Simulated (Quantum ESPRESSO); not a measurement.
# Monolayer T-TiS2, strain +2 %: surface electronic structure, part 2 of 3

Aim: the bands that angle-resolved photoemission would see on monolayer T-TiS2, strain +2 %, and the vacuum level.

Quantum ESPRESSO 7.5; DFT, PBEsol, plane waves, ultrasoft GBRV pseudopotentials, scalar-relativistic.

So far, gap on the k-mesh (eV): step 2 (relaxing the atoms) 0.266.

### Step 3. Self-consistent run

The self-consistent run comes first.

The input, scf.in:

```
&control
  calculation = 'scf'
  prefix = 'pes'
  outdir = './tmp'
  pseudo_dir = './pp'
  tprnfor = .true.
/
&system
  ibrav = 0
  nat = 3
  ntyp = 2
  ecutwfc = 40.0
  ecutrho = 200.0
  occupations = 'smearing'
  nbnd = 20
  smearing = 'fd'
  degauss = 0.00147
/
&electrons
  conv_thr = 1.8e-08
  mixing_beta = 0.3
  electron_maxstep = 120
  mixing_mode = 'local-TF'
/
ATOMIC_SPECIES
S 32.0600 s_pbesol_v1.4.uspp.F.UPF
Ti 47.8670 ti_pbesol_v1.4.uspp.F.UPF
CELL_PARAMETERS angstrom
 3.480239750 0.000000000 0.000000000
 -1.740119870 3.013974630 0.000000000
 0.000000000 0.000000000 17.847497720
ATOMIC_POSITIONS crystal
S 0.333333330 0.666666670 0.576252360
Ti 0.000000000 0.000000000 0.500000000
S 0.666666670 0.333333330 0.423747640
K_POINTS automatic
12 12 1 0 0 0
```

Run with:

```console
$ OMP_NUM_THREADS=1 mpirun -n 4 pw.x -nk 4 -in scf.in > scf.out
```

What it wrote:

```text
[banner, memory and clock lines left out]
Program PWSCF v.7.5 starts

          URL

     Message from routine setup:
     using ibrav=0 with symmetry is DISCOURAGED, use correct ibrav instead

     G-vector sticks info

     bravais-lattice index     =            0
     lattice parameter (alat)  =       6.5767  a.u.
     unit-cell volume          =    1263.3471 (a.u.)^3
     number of atoms/cell      =            3
     number of atomic types    =            2
     number of electrons       =        24.00
     number of Kohn-Sham states=           20
     kinetic-energy cutoff     =      40.0000  Ry
     charge density cutoff     =     200.0000  Ry
     scf convergence threshold =      1.8E-08
     mixing beta               =       0.3000
     number of iterations used =            8  local-TF  mixing
     Exchange-correlation= SLA  PW   PSX  PSC
                           (   1   4  10   8   0   0   0)

     celldm(1)=   6.576700  celldm(2)=   0.000000  celldm(3)=   0.000000
     celldm(4)=   0.000000  celldm(5)=   0.000000  celldm(6)=   0.000000

     crystal axes: (cart. coord. in units of alat)
               a(1) = (   1.000000   0.000000   0.000000 )
               a(2) = (  -0.500000   0.866025   0.000000 )
               a(3) = (   0.000000   0.000000   5.128238 )

     reciprocal axes: (cart. coord. in units 2 pi/alat)
               b(1) = (  1.000000  0.577351 -0.000000 )
               b(2) = (  0.000000  1.154701  0.000000 )
               b(3) = (  0.000000 -0.000000  0.194999 )

     PseudoPot. # 1 for S  read from file:
     ./pp/s_pbesol_v1.4.uspp.F.UPF
     Pseudo is Ultrasoft + core correction, Zval =  6.0
     Generated by new atomic code, or converted to UPF format
     Using radial grid of  907 points,  6 beta functions with:
                l(1) =   0
                l(2) =   0
                l(3) =   1
                l(4) =   1
                l(5) =   2
                l(6) =   2
     Q(r) pseudized with  8 coefficients,  rinner =    1.300   1.300   1.300
                                                       1.300   1.300

     PseudoPot. # 2 for Ti read from file:
     ./pp/ti_pbesol_v1.4.uspp.F.UPF
     Pseudo is Ultrasoft + core correction, Zval = 12.0
     Generated by new atomic code, or converted to UPF format
     Using radial grid of  851 points,  6 beta functions with:
                l(1) =   0
                l(2) =   0
                l(3) =   1
                l(4) =   1
                l(5) =   2
                l(6) =   2
     Q(r) pseudized with  6 coefficients,  rinner =    1.000   1.000   1.000
                                                       1.000   1.000

     atomic species   valence    mass     pseudopotential
     S                 6.00    32.06000     S ( 1.00)
     Ti               12.00    47.86700     Ti( 1.00)

     12 Sym. Ops., with inversion, found

   Cartesian axes

     site n.     atom                  positions (alat units)
         1        S      tau(   1) = (  -0.0000000   0.5773500   2.9551592  )
         2        Ti     tau(   2) = (   0.0000000   0.0000000   2.5641190  )
         3        S      tau(   3) = (   0.5000000   0.2886750   2.1730787  )

     number of k points=    19  Fermi-Dirac smearing, width (Ry)=  0.0015
                       cart. coord. in units 2pi/alat
        k(    1) = (   0.0000000   0.0000000   0.0000000), wk =   0.0138889
        k(    2) = (   0.0000000   0.0962251   0.0000000), wk =   0.0833333
        k(    3) = (   0.0000000   0.1924502   0.0000000), wk =   0.0833333
        k(    4) = (   0.0000000   0.2886753   0.0000000), wk =   0.0833333
        k(    5) = (   0.0000000   0.3849004   0.0000000), wk =   0.0833333
        k(    6) = (   0.0000000   0.4811254   0.0000000), wk =   0.0833333
        k(    7) = (   0.0000000  -0.5773505   0.0000000), wk =   0.0416667
        k(    8) = (   0.0833333   0.1443376   0.0000000), wk =   0.0833333
        k(    9) = (   0.0833333   0.2405627   0.0000000), wk =   0.1666667
        k(   10) = (   0.0833333   0.3367878   0.0000000), wk =   0.1666667
        k(   11) = (   0.0833333   0.4330129   0.0000000), wk =   0.1666667
        k(   12) = (   0.0833333   0.5292380   0.0000000), wk =   0.1666667
        k(   13) = (   0.1666667   0.2886753   0.0000000), wk =   0.0833333
        k(   14) = (   0.1666667   0.3849004   0.0000000), wk =   0.1666667
        k(   15) = (   0.1666667   0.4811254   0.0000000), wk =   0.1666667
        k(   16) = (   0.1666667   0.5773505   0.0000000), wk =   0.0833333
        k(   17) = (   0.2500000   0.4330129   0.0000000), wk =   0.0833333
        k(   18) = (   0.2500000   0.5292380   0.0000000), wk =   0.1666667
        k(   19) = (   0.3333333   0.5773505   0.0000000), wk =   0.0277778

     Dense  grid:    60385 G-vectors     FFT dimensions: (  30,  30, 160)

     Smooth grid:    43149 G-vectors     FFT dimensions: (  27,  27, 135)

     Check: negative core charge=   -0.000001

     Initial potential from superposition of free atoms

     starting charge      22.9999, renormalised to      24.0000

     negative rho (up, down):  4.121E-03 0.000E+00
     Starting wfcs are   18 randomized atomic wfcs +    2 random wfcs

     per-process dynamical memory:    50.3 Mb

     Self-consistent Calculation

     iteration #  1     ecut=    40.00 Ry     beta= 0.30
     Davidson diagonalization with overlap
     ethr =  1.00E-02,  avg # of iterations =  6.4

     Threshold (ethr) on eigenvalues was too large:
     Diagonalizing with lowered threshold

     Davidson diagonalization with overlap
     ethr =  7.56E-04,  avg # of iterations =  2.2

     negative rho (up, down):  3.102E-03 0.000E+00

     total energy              =    -167.49061943 Ry
     estimated scf accuracy    <       0.20627610 Ry

     iteration #  2     ecut=    40.00 Ry     beta= 0.30
     Davidson diagonalization with overlap
     ethr =  8.59E-04,  avg # of iterations =  1.3

     negative rho (up, down):  1.952E-03 0.000E+00

     total energy              =    -167.45106667 Ry
     estimated scf accuracy    <       0.12526293 Ry

     iteration #  3     ecut=    40.00 Ry     beta= 0.30
     Davidson diagonalization with overlap
     ethr =  5.22E-04,  avg # of iterations =  2.5

     negative rho (up, down):  1.614E-03 0.000E+00

     total energy              =    -167.45348811 Ry
     estimated scf accuracy    <       0.03808236 Ry

     iteration #  4     ecut=    40.00 Ry     beta= 0.30
     Davidson diagonalization with overlap
     ethr =  1.59E-04,  avg # of iterations =  5.3

     negative rho (up, down):  1.550E-03 0.000E+00

[...]
Davidson diagonalization with overlap
     ethr =  1.49E-05,  avg # of iterations =  8.3

     negative rho (up, down):  1.591E-03 0.000E+00

     total energy              =    -167.45482611 Ry
     estimated scf accuracy    <       0.00274674 Ry

     iteration #  7     ecut=    40.00 Ry     beta= 0.30
     Davidson diagonalization with overlap
     ethr =  1.14E-05,  avg # of iterations =  1.1

     negative rho (up, down):  1.790E-03 0.000E+00

     total energy              =    -167.45486157 Ry
     estimated scf accuracy    <       0.00097135 Ry

     iteration #  8     ecut=    40.00 Ry     beta= 0.30
     Davidson diagonalization with overlap
     ethr =  4.05E-06,  avg # of iterations =  6.8

     negative rho (up, down):  2.912E-03 0.000E+00

     total energy              =    -167.45476825 Ry
     estimated scf accuracy    <       0.00036209 Ry

     iteration #  9     ecut=    40.00 Ry     beta= 0.30
     Davidson diagonalization with overlap
     ethr =  1.51E-06,  avg # of iterations =  6.7

     negative rho (up, down):  5.235E-03 0.000E+00

     total energy              =    -167.45490410 Ry
     estimated scf accuracy    <       0.00026279 Ry

     iteration # 10     ecut=    40.00 Ry     beta= 0.30
     Davidson diagonalization with overlap
     ethr =  1.09E-06,  avg # of iterations =  5.9

     negative rho (up, down):  4.821E-03 0.000E+00

     total energy              =    -167.45493042 Ry
     estimated scf accuracy    <       0.00004242 Ry

     iteration # 11     ecut=    40.00 Ry     beta= 0.30
     Davidson diagonalization with overlap
     ethr =  1.77E-07,  avg # of iterations =  2.0

     negative rho (up, down):  4.066E-03 0.000E+00

     total energy              =    -167.45493980 Ry
     estimated scf accuracy    <       0.00001538 Ry

     iteration # 12     ecut=    40.00 Ry     beta= 0.30
     Davidson diagonalization with overlap
     ethr =  6.41E-08,  avg # of iterations =  2.9

     negative rho (up, down):  4.066E-03 0.000E+00

     total energy              =    -167.45494064 Ry
     estimated scf accuracy    <       0.00000073 Ry

     iteration # 13     ecut=    40.00 Ry     beta= 0.30
     Davidson diagonalization with overlap
     ethr =  3.03E-09,  avg # of iterations =  3.7

     negative rho (up, down):  4.087E-03 0.000E+00

     total energy              =    -167.45494098 Ry
     estimated scf accuracy    <       0.00000012 Ry

     iteration # 14     ecut=    40.00 Ry     beta= 0.30
     Davidson diagonalization with overlap
     ethr =  4.85E-10,  avg # of iterations =  2.7

     negative rho (up, down):  4.099E-03 0.000E+00

     total energy              =    -167.45494104 Ry
     estimated scf accuracy    <       0.00000002 Ry

     iteration # 15     ecut=    40.00 Ry     beta= 0.30
     Davidson diagonalization with overlap
     ethr =  9.92E-11,  avg # of iterations =  3.3

     negative rho (up, down):  4.104E-03 0.000E+00

     End of self-consistent calculation

          k = 0.0000 0.0000 0.0000 (  5503 PWs)   bands (ev):

   -59.2194 -35.5604 -35.5047 -35.5047 -15.1663 -13.7967  -6.1494  -4.6992
    -4.6992  -2.8817  -1.8143  -1.8143  -1.3597  -1.3597  -0.5008   1.9906
     1.9906   3.2421   3.6707   4.1296

          k = 0.0000 0.0962 0.0000 (  5451 PWs)   bands (ev):

   -59.2187 -35.5590 -35.5121 -35.5063 -15.0893 -13.7792  -6.0639  -4.9000
    -4.6659  -2.7039  -2.4766  -2.1984  -1.1687  -0.9887  -0.3750   1.6737
     1.9147   3.3734   3.7901   4.2931

          k = 0.0000 0.1925 0.0000 (  5431 PWs)   bands (ev):

   -59.2170 -35.5552 -35.5323 -35.5109 -14.8695 -13.7316  -5.8236  -5.2890
    -4.5815  -3.5409  -2.6783  -2.4560  -1.1779  -0.5704  -0.1556   1.2209
     1.7757   3.7346   4.1249   4.6993

          k = 0.0000 0.2887 0.0000 (  5405 PWs)   bands (ev):

   -59.2146 -35.5601 -35.5495 -35.5172 -14.5418 -13.6672  -5.6940  -5.4737
    -4.5401  -4.4923  -3.0384  -2.5350  -1.2965  -0.3497  -0.0249   1.1901
     1.7266   4.2789   4.5903   5.1959

          k = 0.0000 0.3849 0.0000 (  5388 PWs)   bands (ev):

   -59.2123 -35.5873 -35.5444 -35.5234 -14.1712 -13.6054  -6.1207  -5.5086
    -4.7860  -4.4562  -3.2260  -2.9483  -1.4081  -0.3229  -0.0054   1.5881
     1.7967   4.5649   5.1543   5.6244

          k = 0.0000 0.4811 0.0000 (  5376 PWs)   bands (ev):

   -59.2105 -35.6072 -35.5405 -35.5280 -13.8570 -13.5676  -6.6408  -5.6384
    -4.4991  -4.4758  -3.3552  -3.2721  -1.4893  -0.3708  -0.0550   1.8908
     2.0429   4.4687   5.1609   6.0666

          k = 0.0000-0.5774 0.0000 (  5366 PWs)   bands (ev):

   -59.2099 -35.6144 -35.5391 -35.5297 -13.7224 -13.5635  -6.8613  -5.6463
    -4.4928  -4.3933  -3.4928  -3.2718  -1.5248  -0.3969  -0.0930   1.9299
     2.2350   4.5444   4.8079   6.2579

          k = 0.0833 0.1443 0.0000 (  5441 PWs)   bands (ev):

   -59.2175 -35.5564 -35.5255 -35.5098 -14.9408 -13.7466  -5.8998  -5.1760
    -4.6205  -3.1634  -2.6894  -2.4976  -1.0263  -0.7578  -0.2020   1.3815
     1.7166   3.6200   4.0177   4.5819

          k = 0.0833 0.2406 0.0000 (  5408 PWs)   bands (ev):

[...]
1.5364   4.0788   4.4353   5.0551

          k = 0.0833 0.3368 0.0000 (  5398 PWs)   bands (ev):

[...]
1.6739   4.6785   4.9143   5.5732

          k = 0.0833 0.4330 0.0000 (  5380 PWs)   bands (ev):

[...]
1.9627   4.7722   5.6623   5.7402

          k = 0.0833 0.5292 0.0000 (  5390 PWs)   bands (ev):

[...]
2.1597   4.8075   5.1642   6.4173

          k = 0.1667 0.2887 0.0000 (  5375 PWs)   bands (ev):

[...]
1.5700   4.6323   4.8914   5.5756

          k = 0.1667 0.3849 0.0000 (  5403 PWs)   bands (ev):

[...]
1.8942   5.2067   5.4111   6.1304

          k = 0.1667 0.4811 0.0000 (  5395 PWs)   bands (ev):

[...]
2.0370   5.3012   5.9729   6.3116

          k = 0.1667 0.5774 0.0000 (  5382 PWs)   bands (ev):

   -59.2093 -35.6049 -35.5471 -35.5380 -13.6299 -13.5456  -6.5689  -5.7253
    -4.6514  -4.4575  -3.9655  -3.6040  -1.0140  -0.2993  -0.1592   1.4176
     2.0272   5.5240   5.5586   6.8833

          k = 0.2500 0.4330 0.0000 (  5383 PWs)   bands (ev):

   -59.2099 -35.5933 -35.5512 -35.5390 -13.7586 -13.5432  -6.0372  -5.8779
    -4.8825  -4.3355  -4.3072  -3.3667  -0.7902  -0.2628  -0.2316   1.1288
     1.9780   5.6533   5.9144   6.6324

          k = 0.2500 0.5292 0.0000 (  5383 PWs)   bands (ev):

   -59.2090 -35.5942 -35.5623 -35.5373 -13.5837 -13.5271  -6.2035  -5.8185
    -5.2011  -4.3419  -4.0545  -3.7239  -0.8389  -0.2224  -0.1776   1.2700
     1.8231   5.9126   6.1746   6.6824

          k = 0.3333 0.5774 0.0000 (  5412 PWs)   bands (ev):

   -59.2087 -35.5805 -35.5805 -35.5367 -13.5203 -13.5203  -5.8534  -5.8534
    -5.7266  -4.2047  -3.9735  -3.9735  -0.8358  -0.1606  -0.1606   1.4832
     1.4832   6.0347   6.6440   6.6440

     the Fermi energy is    -1.6766 ev

!    total energy              =    -167.45494105 Ry
     estimated scf accuracy    <          8.1E-10 Ry
     smearing contrib. (-TS)   =      -0.00000071 Ry
     internal energy E=F+TS    =    -167.45494034 Ry

     The total energy is F=E-TS. E is the sum of the following terms:
     one-electron contribution =    -725.80631692 Ry
     hartree contribution      =     362.50582461 Ry
     xc contribution           =     -34.50640156 Ry
     ewald contribution        =     230.35195353 Ry

     convergence has been achieved in  15 iterations

     negative rho (up, down):  4.104E-03 0.000E+00

     Forces acting on atoms (cartesian axes, Ry/au):

     atom    1 type  1   force =     0.00000000   -0.00000000    0.00231881
     atom    2 type  2   force =     0.00000000    0.00000000    0.00000000
     atom    3 type  1   force =     0.00000000    0.00000000   -0.00231881

     Total force =     0.003279     Total SCF correction =     0.000004

     XML data file, charge density, pseudopotentials, collected wavefunctions

                                        0.00s GPU  (     439 calls)
```

It took 26 s on 4 MPI ranks of Intel Xeon at 2.70GHz, shared host.

This step gave:

```
free energy       : -2278.3405 eV
Fermi energy      : -1.677 eV
gap on the k-mesh : 0.2895 eV
```

### Step 4. Planar potential and vacuum level

pp.x writes the bare plus Hartree potential and average.x takes its planar mean, whose flat part in the vacuum is the vacuum level.

The input, pp.in:

```
&inputpp
  prefix = 'pes'
  outdir = './tmp'
  filplot = 'v.dat'
  plot_num = 11
/
```

The input, average.in:

```
1
v.dat
1.0
400
3
3.779
```

Run with:

```console
$ OMP_NUM_THREADS=1 pp.x -in pp.in > pp.out
$ OMP_NUM_THREADS=1 average.x < average.in > average.out
```

What it wrote:

```text
[banner, memory and clock lines left out]
Program POST-PROC v.7.5 starts

          URL

     ./tmp/pes.save/

     IMPORTANT: XC functional enforced from input :
     Exchange-correlation= PBESOL
                           (   1   4  10   8   0   0   0)
     Any further DFT definition will be discarded
     Please, verify this is what you really want

     G-vector sticks info

     Check: negative core charge=   -0.000001

     negative rho (up, down):  4.104E-03 0.000E+00

     Calling punch_plot, plot_num =  11
     Writing data to file  v.dat
     Message from routine chdens:
     namelist plot not found or invalid, exiting
```

Elapsed: 3.7 s, on 1 MPI rank.

This step gave:

| Property | Result |
| --- | --- |
| ionisation potential, upper face | 5.992 eV |
| upper vacuum level less the lowest empty level (Kohn–Sham affinity) | 5.702 eV |
| ionisation potential, lower face | 5.992 eV |

From the valence-band maximum. Table of planar mean, electrostatic potential by z:

| z (Å) | planar mean, electrostatic potential (eV) |
| --- | --- |
| 0.0 | 5.99 |
| 0.5 | 5.99 |
| 1.0 | 5.99 |
| 1.5 | 5.99 |
| 2.0 | 5.99 |
| 2.5 | 5.99 |
| 3.0 | 5.99 |
| 3.5 | 5.99 |
| 4.0 | 5.99 |
| 4.5 | 5.99 |
| 5.0 | 5.98 |
| 5.5 | 5.93 |
| 6.0 | 5.69 |
| 6.5 | 4.48 |
| 7.0 | -1.14 |
| 7.5 | -10.4 |
| 8.0 | -7.45 |
| 8.5 | -8.92 |
| 9.0 | -13.4 |
| 9.5 | -6.85 |
| 10.0 | -9.30 |
| 10.5 | -8.48 |
| 11.0 | 1.51 |
| 11.5 | 5.07 |
| 12.0 | 5.80 |
| 12.5 | 5.95 |
| 13.0 | 5.98 |
| 13.5 | 5.99 |
| 14.0 | 5.99 |
| 14.5 | 5.99 |
| 15.0 | 5.99 |
| 15.5 | 5.99 |
| 16.0 | 5.99 |
| 16.5 | 5.99 |
| 17.0 | 5.99 |
| 17.5 | 5.99 |

(Part 2 of 3 ends here.)

[Logs are printed without paths, hosts, clocks, repeated set-up lines and the standing remarks that a program may print on its own settings, such as how far it seeks lower states.]

[Hosts, paths, dates, database ids (printed as entryN), source tags and the programs' standing remarks are cut or masked in the printed files.]

[Maps of the electrostatic potential energy from the unnamed code leave out the sawtooth potential of an applied field or a dipole correction, so their vacuum need not be flat; work functions include it.]
